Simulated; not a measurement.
## Changed inputs in constrained RPA: CrO2 (P4_2/mnm)

Wanted: the sensitivity and cost of U and J for CrO2 (P4_2/mnm).

Calculated with an electronic-structure code; constrained RPA on PBE, plane waves, PAW.

This is a report of a sequence of runs, with most program output left out.

### Step 1. The structure

It takes space group P4_2/mnm (No. 136, tetragonal). Conventional cell: a = 4.421 Å, b = 4.421 Å, c = 2.917 Å, α = 90.00°, β = 90.00°, γ = 90.00°. Nearest to Cr lie 6 O at 1.88 to 1.92 Å. O has 3 Cr at 1.88 to 1.92 Å nearest. Farther neighbours and most contacts between anions are not listed.

The cell and positions come from the Crystallography Open Database and are kept as given unless a step says otherwise. The program's search for lower electronic states was switched off, so nothing shows that the state found is the lowest. The default PAW set here is soft_2. Its files were made with PBE.

### Step 2. Base: Cr d, bands v2 to c8, 4×4×6 mesh, medium accuracy

Constrained RPA screens the interaction with every transition except those inside the target bands, which a later many-body model would treat itself.

Input file input.yaml:

```yaml
crystal:
  lattice:
    - [3.12611908, 2.2105, 2.2105]
    - [3.12611908, -2.2105, -2.2105]
    - [0.0, 2.06263048, -2.06263048]
  atoms:
    - { symbol: Cr, position: [0.0, 0.0, 0.0] }
    - { symbol: Cr, position: [0.5, 0.5, 0.5] }
    - { symbol: O, position: [0.301, 0.301, 0.0] }
    - { symbol: O, position: [0.199, 0.801, 0.5] }
    - { symbol: O, position: [0.699, 0.699, 0.0] }
    - { symbol: O, position: [0.801, 0.199, 0.5] }
kpoints:
  mp_grid: { grid: [8, 8, 12] }
hamiltonian:
  xc: pbe
scf:
  occupations: { method: gaussian, width: 0.08 }
  n_extra_bands: 24
  max_iter: 150
  lower_state_search: "off"
output:
  crpa:
    kmesh: [4, 4, 6]
    target_bands: [v2, c8]
    projections: [{ species: Cr, l: d, shell: 3 }]
  local_orbitals:
    kmesh: [8, 8, 12]
    orbitals: [{ species: Cr, l: d, shell: 3 }]
    window: { bands: [v2, c8] }
    seedname: lo
```

Launch:

```sh
$ dft run input.yaml --threads 8 --pin off --max-ram 14745MiB --backend cpu --events-out ev --progress --plain --runs-dir out
```

It took 8.1 min on 8 threads of Arm Neoverse V2, shared host; peak memory 0.84 GiB.

Numbers from this step:

```
U                                                 : 3.165 eV
U prime (inter-orbital)                           : 2.283 eV
J                                                 : 0.4221 eV
bare V                                            : 17.51 eV
bare J                                            : 0.5663 eV
stated bound on U                                 : 0.003753 eV
U over bare V                                     : 0.1808
electrons in the window                           : 4.000
head of the constrained inverse dielectric matrix : 0.1500
least eigenvalue of the projection's overlap      : 0.5248
target functions                                  : 10
bands in the sums                                 : 68
r.m.s. miss of the model bands                    : 3.80e-4 eV
width of the target bands                         : 5.711 eV
weight of the projected orbitals in the window    : 0.7224
```

On the Cr d shell, screening brings the on-site interaction from 17.5 eV down to U = 3.17 eV.

### Step 3. Changed: 2×2×4 mesh

Edit input.yaml of step 2 so:

```diff
@@ -23,9 +23,4 @@
   crpa:
-    kmesh: [4, 4, 6]
+    kmesh: [2, 2, 4]
     target_bands: [v2, c8]
     projections: [{ species: Cr, l: d, shell: 3 }]
-  local_orbitals:
-    kmesh: [8, 8, 12]
-    orbitals: [{ species: Cr, l: d, shell: 3 }]
-    window: { bands: [v2, c8] }
-    seedname: lo
```

It took 33 s on 8 threads; peak memory 0.69 GiB.

Numbers from this step:

* U: 3.140 eV
* U prime (inter-orbital): 2.248 eV
* J: 0.4278 eV
* bare V: 17.71 eV
* bare J: 0.5712 eV
* stated bound on U: 0.003599 eV
* U over bare V: 0.1774
* electrons in the window: 4.000
* head of the constrained inverse dielectric matrix: 0.1264
* least eigenvalue of the projection's overlap: 0.5248
* target functions: 10
* bands in the sums: 68
* width of the target bands: 5.711 eV
* weight of the projected orbitals in the window: 0.7224

On the Cr d shell, screening brings the on-site interaction from 17.7 eV down to U = 3.14 eV.

### Step 4. Changed: 2×2×2 mesh

Edit input.yaml of step 3 so:

```diff
@@ -23,3 +23,3 @@
   crpa:
-    kmesh: [2, 2, 4]
+    kmesh: [2, 2, 2]
     target_bands: [v2, c8]
```

Run time: 16 s. Hardware: 8 threads; peak memory 0.65 GiB.

Numbers from this step:

```
U                                                 : 3.168 eV
U prime (inter-orbital)                           : 2.242 eV
J                                                 : 0.4439 eV
bare V                                            : 18.17 eV
bare J                                            : 0.5871 eV
stated bound on U                                 : 0.003527 eV
U over bare V                                     : 0.1744
electrons in the window                           : 4.000
head of the constrained inverse dielectric matrix : 0.09535
least eigenvalue of the projection's overlap      : 0.5248
target functions                                  : 10
bands in the sums                                 : 68
width of the target bands                         : 5.711 eV
weight of the projected orbitals in the window    : 0.7224
```

On the Cr d shell, screening brings the on-site interaction from 18.2 eV down to U = 3.17 eV.

### Step 5. Changed: sums over states

Edit input.yaml of step 4 so:

```diff
@@ -23,4 +23,7 @@
   crpa:
-    kmesh: [2, 2, 2]
+    kmesh: [4, 4, 6]
     target_bands: [v2, c8]
     projections: [{ species: Cr, l: d, shell: 3 }]
+    accuracy: sum_over_states
+    n_empty_bands: 52
+    ecut_chi: 70
```

Run time: 24 s. Hardware: 8 threads; peak memory 0.67 GiB.

This variant gives U = 3.39 eV against 3.17 eV. It is a finite sum over empty states with no bound on its error and stays out of the table below.

### Step 6. Changed: sums over states on smooth products

Edit input.yaml of step 5 so:

```diff
@@ -27,3 +27,4 @@
     accuracy: sum_over_states
+    pair_densities: pseudo
     n_empty_bands: 52
-    ecut_chi: 70
+    ecut_chi: 136
```

Wall time 20 s (8 threads); peak memory 0.57 GiB.

This variant gives U = 3.41 eV against 3.17 eV. It is a finite sum over empty states with no bound on its error and stays out of the table below.

### Step 7. Changed: more bands than orbitals

Edit input.yaml of step 6 so:

```diff
@@ -24,7 +24,3 @@
     kmesh: [4, 4, 6]
-    target_bands: [v2, c8]
+    target_bands: [v2, c9]
     projections: [{ species: Cr, l: d, shell: 3 }]
-    accuracy: sum_over_states
-    pair_densities: pseudo
-    n_empty_bands: 52
-    ecut_chi: 136
```

The job ended after 0.05 s (8 threads; peak memory 0.074 GiB).

The input was rejected at the start.

The program's message: “Error: invalid value for `output.crpa.projections`: 10 orbital(s) selected but the target window spans 11 band(s); name one orbital per band of it”

The fault put into this input: more bands than orbitals.

### Step 8. Side by side

Times are wall times on 8 threads of Arm Neoverse V2, shared host, good to a factor of about two.

| run | bare V (eV) | U (eV) | J (eV) | bound on U (eV) | width (eV) | time |
| --- | --- | --- | --- | --- | --- | --- |
| target window | 17.51 | 3.165 | 0.422 | 0.0038 | 5.71 | 8.1 min |
| 2×2×4 mesh | 17.71 | 3.140 | 0.428 | 0.0036 | 5.71 | 33 s |
| 2×2×2 mesh | 18.17 | 3.168 | 0.444 | 0.0035 | 5.71 | 16 s |

### Step 9. Outcome

- target window: U 3.17 eV, J 0.42 eV
- 2×2×4 mesh: U 3.14 eV, J 0.43 eV
- 2×2×2 mesh: U 3.17 eV, J 0.44 eV

What this shows: 2×2×4 mesh moves U by −0.02 eV at 0.068 times the time. 2×2×2 mesh moves U by +0.003 eV (within the solver's bounds, for the mean over orbitals) at 0.033 times the time. The printed bound covers the solver alone, not the mesh, and no denser mesh than the base was run. The parent state is non-magnetic and the interaction static (zero frequency); U depends on the window and the orbitals, so it belongs to this model alone.

[Paths, hosts, dates, memory and timing lines, banners, echoed tables and standing remarks are left out of the program output.]

[Logs are printed without paths, hosts, clocks, repeated set-up lines and the standing remarks that a program may print on its own settings, such as how far it seeks lower states.]

[Runs of the session that timed out or met a known fault of the program may be left out.]

[Hosts, paths, dates, database ids (printed as entryN), source tags and the programs' standing remarks are cut or masked in the printed files.]
